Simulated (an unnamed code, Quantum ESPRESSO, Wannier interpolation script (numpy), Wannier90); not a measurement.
# CdTe: intrinsic spin Hall effect, part 2 of 2

Wanted: a Wannier model of CdTe with spin–orbit coupling and its spin Hall conductivity.

unnamed code; PBE, plane waves, spinors with spin–orbit coupling; Wannier interpolation.

So far. Step 2 (The state with spin–orbit coupling): The run, held to time reversal, converged; its Fermi energy lies at 7.65 eV on this program's zero.

### 5. Another try

Level of this step: Wannier interpolation of PBE plane-wave DFT on spinors with spin-orbit coupling, norm-conserving fully relativistic potentials; rigid bands, intrinsic parts (Wannier interpolation script (numpy)).

One choice of the model is changed to see whether the results hang on it: a narrow outer window.

Contents of berry.in:

```
seed = w
model = projections
fermi_energy = 7.64134
temperature = 100
threads = 4
meshes = 21 21 21  42 42 42
reduce_mesh = true
frozen_window = -3.96 8.68
subspace_iterations = 15
spread_steps = 150
start = atomic
broadening = 0.05
outer_window = -3.96 11.58
bands_file = bands.tsv
path = 0 0 0  0.5 -0 0  0.33333333 0.33333333 0  0 0 0  0 0 0.5  0.5 -0 0.5
check_window = 1.24
```

Run with:

```
$ python berry.py berry.in
```

What it wrote:

```text
Wannier interpolation of Berry-phase quantities

 bands 102, functions 40, k-points 27 (3 3 3), neighbours 8
 states in the outer window: 40 to 42; frozen: 36 to 38
 subspace: Omega_I = 54.2718 A^2 after 11 iterations; least singular value of the projections 4.11e-01; spread descent 71 steps; share on the trial orbitals 0.9951
 total spread 69.4803 A^2
   n      centre (A)                     spread (A^2)
   1    0.0000    2.6638   -0.1331     4.8003
   2    0.0000    2.6638   -0.1331     4.8003
   3    2.3166    1.3487    3.6681     4.8003
   4    2.3166    1.3487    3.6681     4.8003
   5    0.0000    2.6749   -0.0171     0.6124
   6    0.0000    2.6749   -0.0171     0.6124
[...]
sums are averaged over 24 operations of the point group (12 with time reversal)

 bands on the path within 1.24 eV of the Fermi level: miss against the run's own, r.m.s. 71.0 meV, largest 404 meV (607 levels)
 model ready after 5 s

 anomalous Hall conductivity at the Fermi level (S/cm)
   mesh            T = 0: yz          zx          xy    |  T: yz          zx          xy       seconds   points summed
   21   21   21          0.0         0.0         0.0  |         0.0         0.0         0.0       7.3      9261
   42   42   42          0.0         0.0         0.0  |         0.0         0.0         0.0       4.1      5184
 mesh 21 21 21: spin Hall z:xy x:yz y:zx      -7.3     -14.0     -15.4; orbital     -31.5    -107.4    -106.4; Nernst   0.000   0.000   0.000
 mesh 42 42 42: spin Hall z:xy x:yz y:zx      -5.6     -14.1     -15.5; orbital     -23.2    -106.1    -105.7; Nernst   0.000   0.000   0.000
 largest part removed by the averaging on the shifted mesh 21 21 21 (noise of model and mesh): ahc 0, shc 0, ohc 6

 at the Fermi level, T = 100 K: states below 36.000, density of states 0.000 /eV a cell
[...]
plasma energies xx yy zz (eV):    0.000    0.000    0.000
[...]
spin Hall conductivity ((hbar/e) S/cm); rows current, columns field
   x         0.0        0.0        0.0
             0.0        0.0      -14.1
             0.0       15.5        0.0
   y         0.0        0.0       14.1
             0.0        0.0        0.0
           -15.5        0.0        0.0
   z         0.0       -5.6        0.0
             5.6        0.0        0.0
             0.0        0.0        0.0
 orbital (atom-centred) Hall conductivity ((hbar/e) S/cm); rows current, columns field
   x         0.0        0.0        0.0
             0.0        0.0     -106.1
             0.0      105.7        0.0
   y         0.0        0.0      106.1
             0.0        0.0        0.0
          -105.7        0.0        0.0
   z         0.0      -23.2        0.0
            23.2        0.0        0.0
             0.0        0.0        0.0
[...]
done after 16 s
```

Wall time 16 s (4 threads of Arm Neoverse V2, shared host); peak memory 0.23 GiB.

Read from the output:

| Item | Value |
| --- | --- |
| gauge-invariant spread | 54.27 Å² |
| miss along the path near the Fermi energy, r.m.s. | 0.07103 eV |
| miss along the path near the Fermi energy, largest | 0.4044 eV |
| total spread | 69.48 Å² |

The miss along the path goes from 124 to 71 meV r.m.s. That is beyond the limits, so its sums don't count.

### 6. A changed input

One choice of the model is changed to see whether the results hang on it: no averaging over the point group.

Edit berry.in of step 5 so:

```diff
@@ -5,4 +5,4 @@
 threads = 4
-meshes = 21 21 21  42 42 42
-reduce_mesh = true
+meshes = 21 21 21
+outer_window = -3.96 16.40
 frozen_window = -3.96 8.68
@@ -12,3 +12,4 @@
 broadening = 0.05
-outer_window = -3.96 11.58
+symmetrise = false
+reduce_mesh = false
 bands_file = bands.tsv
```

Run with:

```
$ python berry.py berry.in
```

What it wrote:

```text
Wannier interpolation of Berry-phase quantities

 bands 102, functions 40, k-points 27 (3 3 3), neighbours 8
 states in the outer window: 56 to 62; frozen: 36 to 38
 subspace: Omega_I = 45.3777 A^2 after 15 iterations; least singular value of the projections 5.35e-01; spread descent 82 steps; share on the trial orbitals 0.9913
 total spread 53.2990 A^2
   n      centre (A)                     spread (A^2)
   1    0.0000    2.6735   -0.0515     2.5422
   2    0.0000    2.6735   -0.0515     2.5422
   3    2.3166    1.3390    3.7497     2.5422
   4    2.3166    1.3390    3.7497     2.5422
   5    0.0000    2.6749   -0.0233     0.6235
   6    0.0000    2.6749   -0.0233     0.6235
[...]
sums are averaged over 1 operations of the point group (0 with time reversal)

 bands on the path within 1.24 eV of the Fermi level: miss against the run's own, r.m.s. 124.5 meV, largest 854 meV (569 levels)
 model ready after 5 s

 anomalous Hall conductivity at the Fermi level (S/cm)
   mesh            T = 0: yz          zx          xy    |  T: yz          zx          xy       seconds   points summed
   21   21   21          0.0        -0.1         0.0  |         0.0        -0.1         0.0       7.3      9261
 mesh 21 21 21: spin Hall z:xy x:yz y:zx     -12.3     -14.7     -15.6; orbital     -66.6     -88.4     -94.4; Nernst   0.000   0.000   0.000
 largest part removed by the averaging on the shifted mesh 21 21 21 (noise of model and mesh): ahc 0, shc 0, ohc 0

 at the Fermi level, T = 100 K: states below 36.000, density of states 0.000 /eV a cell
[...]
plasma energies xx yy zz (eV):    0.000    0.000    0.000
[...]
spin Hall conductivity ((hbar/e) S/cm); rows current, columns field
   x         0.0        0.0        0.2
             0.0        0.0      -14.7
            -0.3       15.1        0.0
   y         0.0        0.0       15.2
             0.0        0.0       -0.3
           -15.6        0.2        0.0
   z         0.0      -12.3        0.0
            12.2        0.0        0.0
             0.0        0.0        0.0
 orbital (atom-centred) Hall conductivity ((hbar/e) S/cm); rows current, columns field
   x         0.0       -0.3        0.0
             0.2        0.0      -88.4
            -0.9       96.5       -0.1
   y         0.3        0.0       85.9
            -0.1        0.1        0.3
           -94.4        0.7       -0.4
   z        -0.6      -66.6        0.0
            70.6       -0.3       -0.3
            -0.1        0.1       -0.8
[...]
done after 13 s
```

The job ended after 13 s (4 threads; peak memory 0.23 GiB).

Numbers from this step:

```yaml
gauge_invariant_spread: 45.38 Å²
miss_along_the_path_near_the_fermi_energy_r_m_s: 0.1245 eV
miss_along_the_path_near_the_fermi_energy_largest: 0.8536 eV
total_spread: 53.30 Å²
```

The miss along the path goes from 124 to 124 meV r.m.s. That is beyond the limits, so its sums don't count.

### 7. Outcome

| Item | Value |
| --- | --- |
| Hall conductivities | none obtained |

**Reading.** No Hall value is taken from this chain: the model missed its limits, as told above.

[Logs and program files are shortened in this print: banners, set-up blocks, solver, clock and traceback lines can be left out without a mark of their own.]

[Logs are printed without paths, hosts, clocks, repeated set-up lines and the standing remarks that a program may print on its own settings, such as how far it seeks lower states.]

[Hosts, paths, dates, database ids (printed as entryN), source tags and the programs' standing remarks are cut or masked in the printed files.]

[Where a cell is said to come from a database of computed structures, the database is the Materials Project.]

[Lattice constants of own cells that a recipe calls measured were typed without a cited source.]

[This study's Quantum ESPRESSO runs used version 7.5.]
